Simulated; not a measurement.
# LiF (Fm-3m):V_Li, thermodynamic levels from a 54-atom cell

Charge states of V_Li in LiF (Fm-3m), set against the band edges. Model: a cell of 54 host atoms with 1 Li taken out.

Main program and level: unnamed code; place-levels on PBEsol runs: charge-transition levels and formation energies with image-charge correction and potential alignment at the atomic sites; PAW set soft_1.

### Step 1. Starting point

The cell holds 53 atoms: 26 Li and 27 F. Cell: a = 8.627 Å, b = 8.627 Å, c = 8.627 Å, α = 60.0°, β = 60.0°, γ = 60.0°. It derives from LiF (space group Fm-3m). Nearest the centre at fractional (0.667, 0.667, 0.333): F28 at 2.03 Å, F32 at 2.03 Å, F44 at 2.03 Å, F34 at 2.03 Å, F50 at 2.03 Å, F46 at 2.03 Å, Li9 at 2.88 Å, Li21 at 2.88 Å.

Coordinates:

```xyz
53
Lattice="0.0000 6.1000 6.1000 6.1000 0.0000 6.1000 6.1000 6.1000 0.0000" Properties=species:S:1:pos:R:3 pbc="T T T"
Li    0.0000    0.0000    0.0000
F     2.0333    2.0333    2.0333
Li    2.0333    2.0333    0.0000
F     4.0667    4.0667    2.0333
Li    4.0667    4.0667    0.0000
F     6.1000    6.1000    2.0333
Li    2.0333    0.0000    2.0333
F     4.0667    2.0333    4.0667
Li    4.0667    2.0333    2.0333
F     6.1000    4.0667    4.0667
Li    6.1000    4.0667    2.0333
F     8.1334    6.1000    4.0667
Li    4.0667    0.0000    4.0667
F     6.1000    2.0333    6.1000
Li    6.1000    2.0333    4.0667
F     8.1334    4.0667    6.1000
Li    8.1334    4.0667    4.0667
F    10.1667    6.1000    6.1000
Li    0.0000    2.0333    2.0333
F     2.0333    4.0667    4.0667
Li    2.0333    4.0667    2.0333
F     4.0667    6.1000    4.0667
Li    4.0667    6.1000    2.0333
F     6.1000    8.1334    4.0667
Li    2.0333    2.0333    4.0667
F     4.0667    4.0667    6.1000
Li    4.0667    4.0667    4.0667
F     6.1000    6.1000    6.1000
Li    6.1000    6.1000    4.0667
F     8.1334    8.1334    6.1000
Li    4.0667    2.0333    6.1000
F     6.1000    4.0667    8.1334
Li    6.1000    4.0667    6.1000
F     8.1334    6.1000    8.1334
Li    8.1334    6.1000    6.1000
F    10.1667    8.1334    8.1334
Li    0.0000    4.0667    4.0667
F     2.0333    6.1000    6.1000
Li    2.0333    6.1000    4.0667
F     4.0667    8.1334    6.1000
Li    4.0667    8.1334    4.0667
F     6.1000   10.1667    6.1000
Li    2.0333    4.0667    6.1000
F     4.0667    6.1000    8.1334
Li    4.0667    6.1000    6.1000
F     6.1000    8.1334    8.1334
Li    6.1000    8.1334    6.1000
F     8.1334   10.1667    8.1334
Li    4.0667    4.0667    8.1334
F     6.1000    6.1000   10.1667
F     8.1334    8.1334   10.1667
Li    8.1334    8.1334    8.1334
F    10.1667   10.1667   10.1667
```

The host's dielectric constants go in as inputs: 2.09 for the electrons alone, 9.46 with the ions, from a response run on this crystal (DFPT, PBEsol) at that run's own cell.

The relaxed host is scaled by +1.5 % along all axes; the dielectric constants are those of the unstrained host.

The cell's shortest repeat is 8.6 Å.

### Step 2. What was run first

Levels follow from differences of total energies between charge states, each relaxed by itself.

Each atom starts 0.05 Å or so off its site in a random direction: a symmetric start keeps its symmetry, and would miss off-centre moves and Jahn–Teller distortions. Forces are taken at one point at (¼, ¼, ¼). The cell holds 1 electron more than the neutral one, with a uniform background that keeps it neutral on the whole.

The sampling was tested on the host first: at the k-points planned (1x1x1 shifted 0.25 0.25 0.25) its energy lies 0.005 eV an atom from the dense-mesh value, under the bound of 0.02 eV set for this test; that bounds the host's error, not the defect's.

One state's input; the others differ in charge, spin, start and seed, and in occupations where the table says so.

The input, qm1.relax/input.yaml:

```yaml
crystal:
  lattice:
    - [0.0, 2.03334326, 2.03334326]
    - [2.03334326, 0.0, 2.03334326]
    - [2.03334326, 2.03334326, 0.0]
  atoms:
    - { symbol: Li, position: [0.0, 0.0, 0.0] }
    - { symbol: F, position: [0.5, 0.5, 0.5] }
  supercell: [3, 3, 3]
  defects: [{ vacancy: 50 }]
total_charge: -1
basis:
  ecutwfc: 420
  xc_grid: 2
hamiltonian:
  xc: pbesol
  pseudopotentials: { kind: paw, paw: { folder: soft_1 }, xc_functional: pbe }
kpoints:
  mp_grid: { grid: [1, 1, 1], shift: [0.25, 0.25, 0.25] }
scf:
  occupations: { method: fixed }
  max_iter: 80
output:
  forces: true
  charged_corrections: { epsilon: 2.09, static_epsilon: 9.46 }
relax:
  f_tol: 0.02
  max_steps: 80
  random_displacement: { amplitude: 0.05, seed: 5932 }
checkpoint:
  write: "../qm1.relax.run"
  compress: false
  write_wavefunctions: true
  write_every: 100000
```

Started as:

```console
$ dft run input.yaml --threads 4 --pin off --max-ram 7536MiB --backend cpu --events-out ev --progress --plain --runs-dir out
```

The relaxed structure is kept and the sampling changed to a 2×2×2 shifted mesh.

The run of this state that the levels use, under PBEsol:

The input, qm1.point/input.yaml:

```yaml
crystal:
  checkpoint: "../qm1.relax.run"
  host: checkpoint
total_charge: -1
basis:
  ecutwfc: 420
  xc_grid: 2
hamiltonian:
  xc: pbesol
  pseudopotentials: { kind: paw, paw: { folder: soft_1 }, xc_functional: pbe }
kpoints:
  mp_grid: { grid: [2, 2, 2], shift: [0.5, 0.5, 0.5] }
scf:
  occupations: { method: fermi_dirac, width: 0.01 }
  max_iter: 80
output:
  forces: true
  eigenvalues: true
  charged_corrections:
    epsilon: 2.09
    static_epsilon: 9.46
    defect_position: [0.666667, 0.666667, 0.333333]
  eigenstates: { localisation: true }
  populations: true
  band_densities: [{ bands: [v1, v1] }, { bands: [c1, c1] }]
  write_density: true
  write_potential: true
  volumetric_format: npy
checkpoint:
  read: "../qm1.relax.run"
  write: "../qm1.point.run"
  compress: false
  write_wavefunctions: false
  write_every: 100000
```

Relaxations under PBEsol at one point at (¼, ¼, ¼); times on 4 threads of Arm Neoverse V1, shared host:

| charge | moment (μB) | occupations | outcome | steps | largest displacement against the far atoms (Å) | time |
| --- | --- | --- | --- | --- | --- | --- |
| −1 | 0 | fixed | converged | 4 | 0.12 | 18 s |
| 0 | 1 | fixed | not converged | - | - | 44 s |
| 0 | 1 | fermi-dirac | converged | 5 | 0.12 | 81 s |
| +1 | 0 | fixed | not converged | - | - | 20 s |
| +1 | 0 | fermi-dirac | converged | 4 | 0.13 | 29 s |
| +1 | 2 | fixed | converged | 5 | 0.13 | 89 s |

Single points under PBEsol at a 2×2×2 shifted mesh; times on 4 threads of Arm Neoverse V1, shared host:

| charge | moment (μB) | occupations | outcome | time |
| --- | --- | --- | --- | --- |
| −1 | 0 | fermi-dirac | converged | 32 s |
| 0 | 1 | fermi-dirac | converged | 83 s |
| +1 | 0 | fermi-dirac | converged | 33 s |
| +1 | 2 | fermi-dirac | converged | 93 s |

Distances (Å) from the ideal centre to the nearest atoms after relaxation with PBEsol:

| charge | moment (μB) | 1. | 2. | 3. | 4. | 5. | 6. |
| --- | --- | --- | --- | --- | --- | --- | --- |
| −1 | 0 | F 2.15 | F 2.15 | F 2.15 | F 2.16 | F 2.16 | F 2.16 |
| 0 | 1 | F 2.14 | F 2.15 | F 2.15 | F 2.16 | F 2.16 | F 2.16 |
| +1 | 0 | F 2.14 | F 2.15 | F 2.15 | F 2.16 | F 2.16 | F 2.16 |
| +1 | 2 | F 2.15 | F 2.15 | F 2.15 | F 2.16 | F 2.16 | F 2.16 |

### Step 3. Levels against the band edges, PBEsol

A charged cell interacts with its images and the background, and its potential has another zero than the host's. place-levels removes the first by a point-charge model, screened by the static dielectric constant since the ions have relaxed around the charge, and the second by comparing potentials at atoms far from the defect.

The host is a run of the defect-free crystal in the same cutoffs, grids and k-points, so that basis and sampling errors cancel in part in the differences. The host is run in a cell of 2 atoms on a matching mesh. Its band edges are searched through the zone by a band path, so the gap is smaller than, or equal to, that on the mesh. Chemical potentials are energies per atom of Li (bcc), run with the same functional and cutoff.

The input, levels.point.yaml:

```yaml
host:
  run: host.point.run
states: [qm1.point.run, q0_M1.point.run, qp1.point.run, qp1_M2.point.run]
geometry_from:
  qm1.point.run: qm1.relax.run
  q0_M1.point.run: q0_M1.relax_smeared.run
  qp1.point.run: qp1.relax_smeared.run
  qp1_M2.point.run: qp1_M2.relax.run
chemical_potentials:
  Li:
    energy: -202.997011
    dataset: <sha256 of the dataset>
epsilon: 2.09
static_epsilon: 9.46
vertical:
  - { from: qm1.point.run, to: qm1.point_neutral.run }
  - { from: qp1.point.run, to: qp1.point_neutral.run }
  - { from: qp1_M2.point.run, to: qp1_M2.point_neutral.run }
```

Started as:

```console
$ dft place-levels levels.point.yaml -- --threads 4 --pin off --max-ram 7536MiB
```

Numbers of over 12 decimals in the logs are rounded to 6 here.

Log:

```text
[... repeated set-up lines and file paths are left out, and long positions are rounded to six places ...]
(+1/0) 0.000 eV above the valence edge (-0.112 eV without the band-filling correction), 8.669 eV under the conduction edge
(0/-1) 0.320 eV above the valence edge, 8.350 eV under the conduction edge
formation energy of charge +1: +6.749 eV with the Fermi level at the valence edge
formation energy of charge 0: +6.749 eV with the Fermi level at the valence edge
formation energy of charge -1: +7.069 eV with the Fermi level at the valence edge
vertical -1 to 0: no energy, since no alignment is typed
  the change from vertical[0].from (qm1.point.run) to vertical[0].to (qm1.point_neutral.run): by its potential at epsilon 2.09 it stands at 0.666 0.662 0.337, with an rms radius of about 4.5 Å (2.6 2.6 2.6 Å across the planes of the cell's vectors); [...]
vertical +1 to 0: no energy, since no alignment is typed
  the change from vertical[1].from (qp1.point.run) to vertical[1].to (qp1.point_neutral.run): by its potential at epsilon 2.09 it stands at 0.663 0.667 0.333, with an rms radius of about 5.7 Å (3.3 3.3 3.3 Å across the planes of the cell's vectors); [...]
vertical +1 to 0: no energy, since no alignment is typed
  the change from vertical[2].from (qp1_M2.point.run) to vertical[2].to (qp1_M2.point_neutral.run): by its potential at epsilon 2.09 it stands at 0.666 0.666 0.332, with an rms radius of about 4.8 Å (2.8 2.8 2.8 Å across the planes of the cell's vectors); [...]
  edges by pbesol, gap 8.669 eV; the host is sampled to repeats of 17.25 Å
  the defect's cells are sampled to repeats of 17.25 Å, like sampling
  charge +1: -26967.7495 eV with its correction of -0.127 eV, at epsilon 9.46, aligned at sites: -0.4129 eV, mean over 21 atomic sites at or beyond 4.31 Å from the defect at [0.6667, 0.6667, 0.3333], with -0.000000 for the charge's moments and without [...]
  states[3] (qp1_M2.point.run): levels filled in part (TS 0.010 eV): its energy is of no whole electron's
  charge 0: +0.000 eV for its dipole among its images, +0.000 omitted
  states[1] (q0_M1.point.run): levels filled in part (TS 0.007 eV): its energy is of no whole electron's
  charge -1: -26966.2550 eV with its correction of +0.419 eV, at epsilon 9.46, aligned at sites: -0.1332 eV, mean over 21 atomic sites at or beyond 4.31 Å from the defect at [0.6667, 0.6667, 0.3333], with +0.000000 for the charge's moments and without [...]
  charge +1: states[2] (qp1.point.run) stands 0.036 eV higher, with a moment of 0.00 μB against 2.00
  states[2] (qp1.point.run): levels filled in part (TS 0.018 eV): its energy is of no whole electron's
  of states[3] (qp1_M2.point.run): it parts from the run at its places by a charge that spreads by about 2.8 Å along one vector (1.2 Å or more is wide), by its potential at epsilon 2.09, taken for that of held ions (one typed too small widens it), where the [...]
  of states[1] (q0_M1.point.run): its alignment with the host at atomic sites is doubtful: the cell is too small to show whether the defect's potential has decayed: take a larger one
  of states[0] (qm1.point.run): it parts from the run at its places by a charge that spreads by about 2.6 Å along one vector (1.2 Å or more is wide), by its potential at epsilon 2.09, taken for that of held ions (one typed too small widens it), where the cell [...]
  of states[2] (qp1.point.run): it parts from the run at its places by a charge that spreads by about 3.3 Å along one vector (1.2 Å or more is wide), by its potential at epsilon 2.09, taken for that of held ions (one typed too small widens it), where the cell [...]
  of vertical[0].from (qm1.point.run): it parts from the run at its places by a charge that spreads by about 2.6 Å along one vector (1.2 Å or more is wide), by its potential at epsilon 2.09, taken for that of held ions (one typed too small widens it), where [...]
  vertical[0].to (qm1.point_neutral.run): levels filled in part (TS 0.007 eV): its energy is of no whole electron's
  vertical[1].from (qp1.point.run): levels filled in part (TS 0.018 eV): its energy is of no whole electron's
  of vertical[1].from (qp1.point.run): it parts from the run at its places by a charge that spreads by about 3.3 Å along one vector (1.2 Å or more is wide), by its potential at epsilon 2.09, taken for that of held ions (one typed too small widens it), where [...]
  vertical[1].to (qp1.point_neutral.run): levels filled in part (TS 0.007 eV): its energy is of no whole electron's
  vertical[2].from (qp1_M2.point.run): levels filled in part (TS 0.010 eV): its energy is of no whole electron's
  of vertical[2].from (qp1_M2.point.run): it parts from the run at its places by a charge that spreads by about 2.8 Å along one vector (1.2 Å or more is wide), by its potential at epsilon 2.09, taken for that of held ions (one typed too small widens it), [...]
  vertical[2].to (qp1_M2.point_neutral.run): levels filled in part (TS 0.008 eV): its energy is of no whole electron's
```

The job ended after 0.55 s (4 threads of Arm Neoverse V1, shared host).

Levels between the charges placed, in eV above the valence top:

|  | gap (eV) | (+1/0) | (0/−1) |
| --- | --- | --- | --- |
| PBEsol | 8.67 | 0.00 | 0.32 |

Corrections by state:

| charge | moment (μB) | image terms and alignment (eV) | band filling (eV) | ε used | over the lowest of its charge, as the program ranks them, band filling apart (eV) |
| --- | --- | --- | --- | --- | --- |
| +1 | 2.0 | -0.127 | -0.112 | 9.46 | 0.000 |
| 0 | 1.0 | 0.000 | - | - | 0.000 |
| −1 | 0.0 | 0.419 | - | 9.46 | 0.000 |
| +1 | 0.0 | -0.143 | - | 9.46 | 0.036 |

The charged structures listed were also run neutral, and place-levels reads from each pair, by the potential or the spins, how wide the charge is by which they differ; that can be the carrier of either run.

| charge | rms radius (Å) | spread where it is widest against the cell (Å) | wide from (Å) | reading |
| --- | --- | --- | --- | --- |
| +1 | 4.8 | 2.78 | 1.22 | wide |
| −1 | 4.5 | 2.61 | 1.22 | wide |

The neutral runs of these pairs need not share the spin of the lowest neutral state, and very wide values only mean spread over the cell.

From the program's caveats on the states, each cut to its opening words:

- charge +1 (2 μB): it parts from the run at its places by a charge that spreads by about 2.8 Å along one vector (1.2 Å or more is wide), by its potential at epsilon 2.09, taken [...]
- charge +1 (2 μB): a band-filling correction moves a carrier to the host's band edge, which changes its energy by -0.112 eV
- charge +1 (2 μB), 0 (1 μB), −1, +1: its alignment with the host at atomic sites is doubtful: the cell is too small to show whether the defect's potential has decayed: take a larger one
- charge −1: it parts from the run at its places by a charge that spreads by about 2.6 Å along one vector (1.2 Å or more is wide), by its potential at epsilon 2.09, taken [...]
- charge +1: it parts from the run at its places by a charge that spreads by about 3.3 Å along one vector (1.2 Å or more is wide), by its potential at epsilon 2.09, taken [...]

The host's formation energy from the elements is -2.953 eV per atom at this strain; it sets how far the chemical potentials can move.

Limit set by the element alone; other compounds of these elements are not counted. Chemical potentials from the elements' reference states: F 0.00 eV, Li -5.91 eV. Formation energies (F-rich), with the Fermi level at the valence top and at the conduction bottom (gap 8.67 eV):

| charge | at valence top (eV) | at conduction bottom (eV) | correction included (eV) |
| --- | --- | --- | --- |
| +1 | 0.84 | 9.51 | -0.24 |
| 0 | 0.84 | 0.84 | 0.00 |
| −1 | 1.16 | -7.51 | 0.42 |

(Fermi level (eV), lowest formation energy (eV)): (0.00, 0.84), (0.79, 0.37), (1.57, -0.41), (2.36, -1.20), (3.15, -1.99), (3.94, -2.78), (4.73, -3.57), (5.52, -4.36), (6.31, -5.14), (7.09, -5.93), (7.88, -6.72), (8.67, -7.51)

Limit set by the element alone; other compounds of these elements are not counted. Chemical potentials from the elements' reference states: Li 0.00 eV, F -5.91 eV. Formation energies (Li-rich), with the Fermi level at the valence top and at the conduction bottom (gap 8.67 eV):

| charge | at valence top (eV) | at conduction bottom (eV) | correction included (eV) |
| --- | --- | --- | --- |
| +1 | 6.75 | 15.42 | -0.24 |
| 0 | 6.75 | 6.75 | 0.00 |
| −1 | 7.07 | -1.60 | 0.42 |

Fermi level (eV), lowest formation energy (eV) and a bar from the least value:
```
     0.00       6.75 ##############################
     0.79       6.28 ############################
     1.57       5.49 #########################
     2.36       4.71 #######################
     3.15       3.92 ####################
     3.94       3.13 #################
     4.73       2.34 ##############
     5.52       1.55 ###########
     6.31       0.76 ########
     7.09      -0.03 ######
     7.88      -0.81 ###
     8.67      -1.60
```

### Step 4. Outcome

| Quantity | Value |
| --- | --- |
| gap of the host | 8.67 eV (PBEsol) |
| level (plus 1/0) | 0.00 eV above the valence top (-0.11 eV above the valence top without the band-filling term) |
| level (0/minus 1) | 0.32 eV above the valence top |
| lowest of the charges placed, just above the valence top (0.02 eV) | 0 |
| lowest of the charges placed, just below the conduction bottom (0.02 eV) | −1 |
| lowest formation energy at mid-gap of the charges run, F-rich | -3.17 eV |
| lowest formation energy at mid-gap of the charges run, Li-rich | 2.73 eV |

**Reading.** Of the charges placed (−1, 0 and +1), the lowest changes at 0.32 eV (0/−1) above the valence top, in a gap of 8.67 eV. (0/−1) lies nearer to a band edge than the share of the finite-size correction in it (0.42 eV), and that correction holds for a localised charge alone. Charges below −1 were not placed, so these runs say nothing of levels that involve them. States placed: +1 at 2 μB and 0 μB; 0 at 1 μB; −1 at 0 μB. Other spin states or structures, where not listed, weren't placed. The program finds carriers beyond a band edge of the host and adds a band-filling term at charge +1 (-0.11 eV); steps to such a charge show no bound level, and a defect level inside a band would be read the same way. The program doubts the alignment of potentials for at least one state, a sign that the cell is small. What this leaves open: the images are only 8.6 Å apart; PBEsol makes the gap too small and tends to spread out bound carriers; where a gas molecule sets a chemical potential or the host's formation energy, its binding is uncorrected.

[Logs are printed without paths, hosts, clocks, repeated set-up lines and the standing remarks that a program may print on its own settings, such as how far it seeks lower states.]

[Hosts, paths, dates, database ids (printed as entryN), source tags and the programs' standing remarks are cut or masked in the printed files.]

[Where a table of states has a column of steps, it counts the stored structures, which are thinned; the runs took as many ionic steps or more.]

[A defect's name tells the site on which it was built; relaxed atoms can leave that site.]

[For some hosts the program warned that the k-mesh of the response run may be too coarse for force constants and the static dielectric constant; such warnings are not shown here.]
